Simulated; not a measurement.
# Charge state −1 of V_F in LiF (Fm-3m), part 2 of 2

One charge state (−1) of a vacancy in LiF (Fm-3m), run in a cell of 96 host atoms with 1 F taken out.

Plane-wave PAW DFT, PBEsol; relaxation and single points of a defect supercell at fixed charge in a uniform background.

So far: The starting structure; Geometry, PBEsol.

### Step 3. Single point

Level of this step: plane-wave PAW DFT, PBEsol; single point of a charged defect supercell on the structure relaxed with PBEsol; PAW set soft_1.

The relaxed structure is kept and the sampling changed to a 2×2×2 shifted mesh. This run also reports how far each state near the gap is spread.

The sampling is now a 2×2×2 shifted mesh.

Input file qm1.point/input.yaml:

```yaml
crystal:
  checkpoint: "../qm1.relax.run"
  host: checkpoint
total_charge: -1
basis:
  ecutwfc: 420
  xc_grid: 2
hamiltonian:
  xc: pbesol
  pseudopotentials: { kind: paw, paw: { folder: soft_1 }, xc_functional: pbe }
kpoints:
  mp_grid: { grid: [2, 2, 2], shift: [0.5, 0.5, 0.5] }
scf:
  occupations: { method: fermi_dirac, width: 0.01 }
  max_iter: 60
output:
  forces: true
  eigenvalues: true
  charged_corrections:
    epsilon: 2.09
    static_epsilon: 9.46
    defect_position: [0.5, 0.625, 0.375]
  eigenstates: { localisation: true }
  populations: true
  band_densities: [{ bands: [v1, v1] }, { bands: [c1, c1] }]
  write_density: true
  write_potential: true
  volumetric_format: npy
checkpoint:
  read: "../qm1.relax.run"
  write: "../qm1.point.run"
  compress: false
  write_wavefunctions: false
  write_every: 100000
```

Command:

```console
> dft run input.yaml --threads 4 --pin off --max-ram 7536MiB --backend cpu --events-out ev --progress --plain --runs-dir out
```

Numbers of over 12 decimals in the logs are rounded to 6 here.

The log of the run:

```text
[...]
crystal.checkpoint: the structure is that of <dir>, a `relax` run, at its step 5: its result, under pbesol at a charge of -1 e; 95 atoms read, 0 with a starting moment; crystal.structure_sha256 for this input is
[...]
Crystal: 95 atoms, lattice volume = 771.801 Å³
Basis set: ecut = 420 eV, 15053 PW (Γ), exchange–correlation on 120×160×160 points (8 copies of the dense FFT grid, shifted against one another)
Bands: 332, of which v1, the nominal top of the filled ones, is band 237 counted from 1 (236 counted from 0)
Symmetry: 1 space group operations
[...]
k-points: 4 of 8 (time reversal used)
[...]
SCF iter   5: F=-47502.185632 eV  HF=-47502.185632 eV  |F-HF|=5.06e-8  |Δ(HF+E_count)|=   4.48e-8  Δρ=4.03e-6  dr2=7.44e-8  ethr=2.11e-11  ⟨swp⟩=25.8  Hψ=9745  notcnv=0
SCF 1 converged in 5 iterations: F = -47502.185632 eV  dr2 = 7.44e-8
[...]
SCF converged after 5 iterations
Free energy (F): -47502.185632 eV
[...]
Internal energy: -47502.185632 eV  (E = F + TS)
E sigma→0 (E₀):  -47502.185632 eV
Fermi energy:    9.062194 eV
[...]
--- Forces (eV/Å), atoms counted from 1 ---
  atom   1  Li     0.00180859    -0.00115904    -0.00164785
  atom   2  F     -0.00181678    -0.00126164     0.00450883
  [... 17 atoms left out ...]
  atom  20  F      0.00436201    -0.00198751    -0.00054868
  [... 23 atoms left out ...]
  atom  44  F     -0.00974795    -0.00412422    -0.00894011
  [... 5 atoms left out ...]
  atom  50  F     -0.00857322    -0.00874844    -0.00442510
  [... 1 atom left out ...]
  atom  52  Li    -0.00060245    -0.00358273     0.00028236
  [... 5 atoms left out ...]
  atom  58  Li     0.00106722     0.00464958    -0.00615620
  [... 1 atom left out ...]
  atom  60  Li    -0.00465909    -0.00080959    -0.00433504
  [... 21 atoms left out ...]
  atom  82  Li     0.00150762     0.00237319     0.00155847
  atom  83  F     -0.00101857     0.00588879     0.00402909
  atom  84  Li     0.00058508    -0.00592500     0.00219032
  [... 5 atoms left out ...]
  atom  90  Li     0.00153456     0.00218498    -0.00570560
  [... 5 atoms left out ...]
  max |Σ_I F_I| component: 7.23e-6 eV/Å
--- Charged-cell corrections in eV (Makov–Payne, q = -1.000 e, ε = 2.090 of the electrons, 9.460 with the ions) ---
[...]
E_corr1          = +1.069962  (monopole, q²α_M/2εL)
  F Makov-Payne    = n/a  (the rows are of the electrons' constant alone; dft place-levels tells what screens the charge)
[...]
--- Band table (eV) ---
[...]
[... further k-points left out ...]
--- Löwdin populations: 95 sites ---
  site symbol       q [e]
     0     Li      2.2233
     1      F      7.7215
  [... 17 atoms left out ...]
    19      F      7.7303
  [... 23 atoms left out ...]
    43      F      7.7303
  [... 5 atoms left out ...]
    49      F      7.7303
  [... 1 atom left out ...]
    51     Li      2.3962
  [... 5 atoms left out ...]
    57     Li      2.3954
  [... 1 atom left out ...]
    59     Li      2.3941
  [... 21 atoms left out ...]
    81     Li      2.3947
    82      F      7.7303
    83     Li      2.3955
  [... 5 atoms left out ...]
    89     Li      2.3953
  [... 5 atoms left out ...]
  spilling = 0.006716 (of n_electrons = 474.000000)
--- Band densities, each state counted as filled ---
  window                                       electrons  max residual (eV)  cut levels
  bands: [v1, v1]                               2.000000             2.8e-9           0
  bands: [c1, c1]                               2.000000             1.9e-4           0
```

It took 1.7 min on 4 threads of Arm Neoverse V1, shared host; peak memory 4.6 GiB.

Under PBEsol at a 2×2×2 shifted mesh the largest force component on this structure is 0.01 eV/Å.

States next to the filling edge at the first k-point, on the run's own zero (eigenstates.tsv). The participation number counts the atoms that a state is spread over, of 95; bands count from 0.

| spin | band | energy (eV) | occupation | participation | largest share on | share |
| --- | --- | --- | --- | --- | --- | --- |
| both | 231 | 0.757 | 2.00 | 39.7 | F30 | 0.06 |
| both | 232 | 0.770 | 2.00 | 42.1 | F87 | 0.04 |
| both | 233 | 0.809 | 2.00 | 43.8 | F95 | 0.03 |
| both | 234 | 0.816 | 2.00 | 41.4 | F83 | 0.05 |
| both | 235 | 0.838 | 2.00 | 44.2 | F20 | 0.04 |
| both | 236 | 7.925 | 2.00 | 9.4 | Li52 | 0.13 |
| both | 237 | 10.169 | 0.00 | 89.0 | Li1 | 0.02 |
| both | 238 | 10.966 | 0.00 | 81.9 | F20 | 0.02 |
| both | 239 | 11.066 | 0.00 | 50.5 | F46 | 0.04 |
| both | 240 | 11.143 | 0.00 | 52.8 | Li60 | 0.05 |
| both | 241 | 11.367 | 0.00 | 68.2 | F24 | 0.03 |

Under PBEsol at the first k-point of a 2×2×2 shifted mesh, the highest filled state is spread over 9 of 95 atoms, and the lowest empty one, 2.24 eV above it, is spread over 89 of 95 atoms.

Valence electrons by atom (Löwdin), nearest atoms first, with the excess over far atoms of the same element, which can also hold differences between inequivalent host sites (the log counts sites from 0):

| atom | distance from the centre (Å) | electrons | excess |
| --- | --- | --- | --- |
| Li52 | 1.92 | 2.396 | 0.173 |
| Li84 | 1.92 | 2.396 | 0.172 |
| Li58 | 1.92 | 2.395 | 0.172 |
| Li90 | 1.92 | 2.395 | 0.172 |
| Li82 | 1.92 | 2.395 | 0.171 |
| Li60 | 1.93 | 2.394 | 0.170 |
| F20 | 2.90 | 7.730 | 0.009 |
| F83 | 2.90 | 7.730 | 0.009 |

Smooth density of the highest filled band in the bc plane at fractional x = 0.500, through the centre, with atoms of F within 0.45 Å of it.

Ten steps, logarithmic in the rise over the least value, from '0' (0.00 Å⁻³) to '9' (0.15 Å⁻³), each cell a mean:
```
00000000000000000000000000000000
00000000000000000000000000000000
00011000000000000001200000000000
00001100000000000001100000000000
00000000000000000000000000000000
00000000111000000011000000000000
00000001122100000012210000000000
00000000124400000014421000000000
00000000012575011026631000000000
00000000000476123325751000000000
00000000000011245654320000000000
00000000000023567887654210000000
00000000000014678999886530000000
00000001111232578999998752231211
00011100124585368999999874376531
10011100113456157899999986356332
10000000001101025789999987521001
00000000000000013567888876531000
00000000000000000134677765311000
00000000000000000024434542253000
00010000000010000016851221387200
00000000000000000014531000034531
10000000000000000012320000001332
10000000000000000001111000000111
```
Columns run along b (11.3 Å), rows up along c (11.3 Å). Atoms in or near the plane, at fractional coordinates: F at (0.13, 0.12), F at (0.13, 0.37), F at (0.12, 0.63), F at (0.13, 0.87), F at (0.37, 0.12), F at (0.37, 0.38), F at (0.37, 0.63), F at (0.37, 0.88), F at (0.63, 0.12), F at (0.63, 0.63), F at (0.63, 0.87), F at (0.88, 0.12), F at (0.88, 0.37), F at (0.88, 0.63) and more.

Smooth density of the lowest empty band in the bc plane at fractional x = 0.500, through the centre, with atoms of F within 0.45 Å of it.

Ten steps, logarithmic in the rise over the least value, from '_' (0.02 × 1e-2 Å⁻³) to '@' (2.59 × 1e-2 Å⁻³), each cell a mean:
```
++==--==++******++==----==++++++++==::::--====++====----==++++++
++::--**++==++**++::==**++--++++++::--++==::==++==::::++==--++++
++--++@@@@**--++++--**@@@@**--++++--==%%@@**::++++--==%%@@##--++
**++--**@@##--==++++--**%%**..==++==::**%%##::==++++--**@@%%--==
****++==----..==++++++==--::..==++++==--::::..==++++++==----..==
++****++++++==++++++++++++==============----====++++++++++====++
++==--==++++++++==--::--==++++++==--..::::====++====----==++++++
++::==**++--++++==..++##++--==++==..==**++::--====::--**==--++++
++--++@@@@**--++++::**@@@@++::====--==%%%%**..====----%%@@##--++
++++--**%%**::==++==--**##==..======::==++++..--====::++%%##--==
++++++==--::..==++++==--::..::==++++==--..____--======--::::..==
++++++++++========++++========++++++++==--::::----==============
====----==++++====--::--====++++++++++====--::::::::::::--====++
==..--++==--====--__==++--::==++++++========----::..__====::--==
==::==%%@@**::----..**@@##::::--================--::..**%%##::--
====::**%%##::--==----**##==__::----================::--##%%==::
==++==--::::..--======::::....::::::--======++++++++==--::::..::
==++++++++====++++========--------::::--==++++++++++++==========
====----==++++++++==----========--::..::--==++++++==----====++++
==::::++==--++++++::--++----======::..::..::==++==--__------==++
++--==%%@@**--++++--++@@%%++::====::==####++::====--::##%%**--==
++++--**@@%%--==++++--##@@##..--==--::**%%##::--====::**@@%%==--
++++++==----::==++++++------..--====--::--==..--==++++----==::--
++++++++++++++++++++++++++====++++======------====++++++========
```
Columns run along b (11.3 Å), rows up along c (11.3 Å). Atoms in or near the plane, at fractional coordinates: F at (0.13, 0.12), F at (0.13, 0.37), F at (0.12, 0.63), F at (0.13, 0.87), F at (0.37, 0.12), F at (0.37, 0.38), F at (0.37, 0.63), F at (0.37, 0.88), F at (0.63, 0.12), F at (0.63, 0.63), F at (0.63, 0.87), F at (0.88, 0.12), F at (0.88, 0.37), F at (0.88, 0.63) and more.

Electrostatic potential energy in the bc plane at fractional x = 0.500, through the centre, with atoms of F within 0.45 Å of it. With pseudopotentials it is smooth inside the atoms' cores, unlike the true potential.

Values in eV, 13 rows by 16 columns, each cell a mean:
```
  7  -3   3   7   7  -4   3   7   7  -3   3   7   7  -2   3   7
  7 -22 -31   3   7 -22 -31   4   7 -22 -31   3   7 -22 -31   3
  7   5  -5   5   7   5  -4   5   7   5  -5   5   7   5  -5   5
  7   4   6   7   7   1   6   7   7   2   6   7   7   4   6   7
  6 -25 -23   5   6 -28 -23   6   7 -24 -27   5   6 -24 -24   5
  7   1 -15   3   7   2 -10   6   7   4 -11   4   7   2 -15   3
  7   7   7   7   7   7   7   8   9   9   8   7   7   7   7   7
  6 -20 -13   6   5 -23 -10   8   9  10  10   9   7 -17 -17   6
  7  -6 -26   2   7  -9 -25   5   8   9  10  10   8  -2 -26  -1
  7   7   7   7   7   7   7   7   7   8   9   9   8   7   7   7
  7 -11  -4   7   6 -12  -3   7   7  -8   0   7   7  -6  -3   7
  7 -14 -32   2   7 -15 -32   3   7 -18 -32   3   7 -13 -34  -1
  7   7   3   6   7   7   3   6   7   6   1   6   7   7   1   5
```
Columns run along b (11.3 Å; values clipped at the 3rd and 97th percentile), rows up along c (11.3 Å). Atoms in or near the plane, at fractional coordinates: F at (0.13, 0.12), F at (0.13, 0.37), F at (0.12, 0.63), F at (0.13, 0.87), F at (0.37, 0.12), F at (0.37, 0.38), F at (0.37, 0.63), F at (0.37, 0.88), F at (0.63, 0.12), F at (0.63, 0.63), F at (0.63, 0.87), F at (0.88, 0.12), F at (0.88, 0.37), F at (0.88, 0.63) and more.

### Step 4. Results

- charge: −1
- total moment: none, the run has no spin polarisation
- energy gained in the first finished relaxation of this state as set up: 1.10 eV, from the randomly displaced start
- largest displacement from the ideal sites: 0.09 Å
- atoms nearest to the centre: Li 1.92, Li 1.92, Li 1.92, Li 1.92, Li 1.92, Li 1.93 Å
- correction by place-levels, image charge and alignment (PBEsol): 0.36 eV
- highest filled state at the first k-point: spread over 9 of 95 atoms
- lowest empty state at the first k-point: 2.24 eV above it, spread over 89 of 95 atoms

**Reading.** At charge −1 the cell relaxes by 1.10 eV from its start (a figure that depends in part on that start) in its first finished relaxation; after the last one (PBEsol) atoms stand up to 0.09 Å from the ideal sites; at the first k-point the highest filled state is spread over 9 of 95 atoms and the lowest empty one lies 2.24 eV above it. place-levels (PBEsol) holds charge −1 at 0 μB, and puts (0/−1) at 7.47 eV above the valence top, with a gap of 9.06 eV. The energy fell by 1.104 eV from the randomly displaced start; against the sites as typed, F75 ends farthest off, by 0.09 Å. Against a neutral run at the same places, place-levels reads the difference in charge as narrow (0.68 Å where it is widest against the cell, wide from 1.20 Å); the carrier so read can be that of either run. Keep in mind: the images are only 8.5 Å apart; PBEsol makes the gap too small and tends to spread out bound carriers.

[Logs are printed without paths, hosts, clocks, repeated set-up lines and the standing remarks that a program may print on its own settings, such as how far it seeks lower states.]

[Hosts, paths, dates, database ids (printed as entryN), source tags and the programs' standing remarks are cut or masked in the printed files.]

[A defect's name tells the site on which it was built; relaxed atoms can leave that site.]

[For some hosts the program warned that the k-mesh of the response run may be too coarse for force constants and the static dielectric constant; such warnings are not shown here.]
